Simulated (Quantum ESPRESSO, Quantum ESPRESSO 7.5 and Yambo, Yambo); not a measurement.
**BaTiO3 (P4mm): one start, several treatments of the self-energy**

Aim: compare treatments of exchange, screening and correlation for the gap of BaTiO3 (P4mm).

Main program and level: Quantum ESPRESSO 7.5 and Yambo 5.3.0; PBE and many-body steps on it, plane waves.

Report form: the programs' logs are mostly left out.

## (1) The structure

It takes space group P4mm (No. 99, tetragonal). Conventional cell: a = 3.990 Å, b = 3.990 Å, c = 4.023 Å, α = 90.00°, β = 90.00°, γ = 90.00°. Nearest to Ba lie 12 O at 2.80 to 2.87 Å. Ti has 6 O at 1.84 to 2.18 Å nearest. O has 2 Ti at 1.84 to 2.18 Å and 4 Ba at 2.82 Å nearest. Nearest to O lie 2 Ti at 2.00 Å and 4 Ba at 2.80 to 2.87 Å. Farther neighbours and most contacts between anions are not listed.

The cell and positions come from the Crystallography Open Database and are kept as given unless a step says otherwise. Spin-orbit coupling is left out unless a step names it.

## (2) Empty states on the mesh, 4×4×4 mesh, 287 bands

This step: Quantum ESPRESSO 7.5; DFT, PBE, plane waves, norm-conserving pseudopotentials.

The sums over transitions need many empty states on a uniform mesh; this step solves for them.

The input, pw.in:

```
&control
  calculation = 'nscf'
  prefix = 'x'
  outdir = 'o'
  pseudo_dir = 'pseudo'
/
&system
  ibrav = 0
  nat = 5
  ntyp = 3
  ecutwfc = 76.0
  nbnd = 287
  force_symmorphic = .true.
/
&electrons
  conv_thr = 1e-9
  electron_maxstep = 80
  diago_full_acc = .true.
  diago_thr_init = 5e-6
/
ATOMIC_SPECIES
  Ba 137.33 Ba.upf
  Ti 47.867 Ti.upf
  O 15.999 O.upf
CELL_PARAMETERS angstrom
  3.9904800000 0.0000000000 0.0000000000
  0.0000000000 3.9904800000 0.0000000000
  0.0000000000 0.0000000000 4.0230300000
ATOMIC_POSITIONS crystal
  Ba 0.0000000000 0.0000000000 0.0000000000
  Ti 0.5000000000 0.5000000000 0.5220000000
  O 0.5000000000 0.5000000000 0.9790000000
  O 0.5000000000 0.0000000000 0.4880000000
  O 0.0000000000 0.5000000000 0.4880000000
K_POINTS automatic
  4 4 4 0 0 0
```

On the command line:

```sh
> OMP_NUM_THREADS=1 mpirun -n 4 pw.x -nk 4 -in pw.in > pw.out
```

The job ended after 79 s (4 MPI ranks of Arm Neoverse V2, shared host; peak memory 0.71 GiB).

This step gave:

| Quantity | Value |
| --- | --- |
| gap | 1.851 eV |
| k of the valence top | -0.5, -0.5, -0.5 |
| k of the conduction bottom | 0, 0, 0 |
| least direct gap | 2.222 eV |
| k points computed | 18 |
| lowest point of the top converged band, above the valence top | 134.6930 eV |

On this mesh the gap is 1.851 eV.

The density comes from a self-consistent run that is not shown.

## (3) Conversion and set-up

This step: Yambo 5.3.0; conversion and set-up on PBE, plane waves, norm-conserving pseudopotentials.

The states are converted to the many-body program's format and the q mesh is built.

On the command line:

```sh
> (cd o/x.save; p2y > p2y.log; mv SAVE ../..); yambo > setup.log
```

## (4) G0W0, Godby-Needs plasmon pole

G0W0 replaces the xc potential by the self-energy, built once from these orbitals. Only a window of levels is corrected, while the sums run over the empty bands that the input names.

This step: G0W0 on PBE, plane waves, norm-conserving pseudopotentials.

The input, gw2.in:

```
HF_and_locXC
gw0
dyson
ppa
em1d
rim_cut
RandQpts= 1000000
RandGvec= 1 RL
EXXRLvcs= 76 Ry
VXCRLvcs= 304 Ry
Chimod= "HARTREE"
% BndsRnXp
 1 | 129 |
%
NGsBlkXp= 10 Ry
% LongDrXp
 1 | 1 | 1 |
%
% GbndRnge
 1 | 129 |
%
DysSolver= "n"
ExtendOut
PPAPntXp= 27.21138 eV
% QPkrange
 18 | 18 | 19 | 22 |
 1 | 1 | 19 | 22 |
%
```

On the command line:

```sh
> OMP_NUM_THREADS=1 mpirun -n 4 yambo -F gw2.in -J gw2 -C gw2 > gw2.log
```

This step gave:

```yaml
g0w0_gap_on_the_points_computed: 3.334 eV
starting_gap_on_the_mesh: 1.851 eV
k_of_the_valence_top: -0.5, -0.5, -0.5
k_of_the_conduction_bottom: 0, 0, 0
least_direct_g0w0_gap_on_the_computed_points: 3.717 eV
z_at_the_valence_top: 0.7641
z_at_the_conduction_bottom: 0.7786
```

The gap on the mesh goes from 1.85 eV to 3.33 eV, a correction of +1.48 eV.

## (5) One-shot COHSEX

This step: one-shot COHSEX on PBE, plane waves, norm-conserving pseudopotentials.

The input, gw4.in:

```
HF_and_locXC
gw0
dyson
cohsex
em1s
rim_cut
RandQpts= 1000000
RandGvec= 1 RL
EXXRLvcs= 76 Ry
VXCRLvcs= 304 Ry
Chimod= "HARTREE"
% BndsRnXs
 1 | 129 |
%
NGsBlkXs= 10 Ry
% LongDrXs
 1 | 1 | 1 |
%
% GbndRnge
 1 | 129 |
%
DysSolver= "n"
ExtendOut
% QPkrange
 18 | 18 | 19 | 22 |
 1 | 1 | 19 | 22 |
%
```

On the command line:

```sh
> OMP_NUM_THREADS=1 mpirun -n 4 yambo -F gw4.in -J gw4 -C gw4 > gw4.log
```

Numbers from this step:

```yaml
quasiparticle_gap_on_the_points_computed: 3.758 eV
starting_gap_on_the_mesh: 1.851 eV
k_of_the_valence_top: -0.5, -0.5, -0.5
k_of_the_conduction_bottom: 0, 0, 0
least_direct_quasiparticle_gap_on_the_computed_points: 4.170 eV
z_at_the_valence_top: 1
z_at_the_conduction_bottom: 1
```

Against G0W0 in Yambo (4×4×4 mesh, 129 bands, screening to 136.1 eV, Godby-Needs plasmon pole), the gap moves by +0.424 eV.

## (6) One-shot Hartree-Fock

This step: one-shot Hartree-Fock on PBE, plane waves, norm-conserving pseudopotentials.

The input, gw5.in:

```
HF_and_locXC
rim_cut
RandQpts= 1000000
RandGvec= 1 RL
EXXRLvcs= 76 Ry
VXCRLvcs= 304 Ry
% QPkrange
 18 | 18 | 19 | 22 |
 1 | 1 | 19 | 22 |
%
```

On the command line:

```sh
> OMP_NUM_THREADS=1 mpirun -n 4 yambo -F gw5.in -J gw5 -C gw5 > gw5.log
```

This step gave:

```
quasiparticle gap on the mesh                         : 13.99 eV
starting gap on the mesh                              : 1.851 eV
k of the valence top                                  : 0, 0, 0
k of the conduction bottom                            : 0, 0, 0
least direct quasiparticle gap on the computed points : 13.99 eV
```

Against G0W0 in Yambo (4×4×4 mesh, 129 bands, screening to 136.1 eV, Godby-Needs plasmon pole), the gap moves by +10.652 eV.

## (7) The runs together

| run | mesh | bands | screening cutoff (eV) | DFT gap (eV) | gap on the mesh (eV) | direct (eV) |
| --- | --- | --- | --- | --- | --- | --- |
| G0W0, Godby-Needs plasmon pole | 4×4×4 | 129 | 136.1 | 1.851 | 3.334 | 3.717 |
| one-shot COHSEX | 4×4×4 | 129 | 136.1 | 1.851 | 3.758 | 4.170 |
| one-shot Hartree-Fock | 4×4×4 | - | - | 1.851 | 13.986 | 13.986 |

## (8) What came out

| Property | Result |
| --- | --- |
| G0W0, Godby-Needs plasmon pole | 3.334 eV |
| one-shot COHSEX | 3.758 eV |
| one-shot Hartree-Fock | 13.986 eV |
| known limits | not at the basis limit; no spin-orbit coupling; coarse k mesh |

In words: One-shot COHSEX: +0.424 eV against G0W0, Godby-Needs plasmon pole. One-shot Hartree-Fock: +10.652 eV against G0W0, Godby-Needs plasmon pole. Bare exchange alone opens the gap to 13.99 eV; against G0W0, correlation takes back 10.65 eV. Static COHSEX lies above G0W0: it lacks the factor Z and overstates the Coulomb hole of the filled states. Bands and cutoff are finite, so the gap is not at the basis limit. The miss can reach some tenths of an eV and take either sign; the mesh is an error of its own. The 4×4×4 mesh is coarse for this cell, which bears on the long-range parts of exchange and screening. The many-body steps are scalar-relativistic: spin-orbit coupling is not in them.

[Paths, hosts, dates, memory and timing lines, banners, echoed tables and standing remarks are left out of the program output.]

[Logs are printed without paths, hosts, clocks, repeated set-up lines and the standing remarks that a program may print on its own settings, such as how far it seeks lower states.]

[Runs of the session that timed out or met a known fault of the program may be left out.]

[Hosts, paths, dates, database ids (printed as entryN), source tags and the programs' standing remarks are cut or masked in the printed files.]
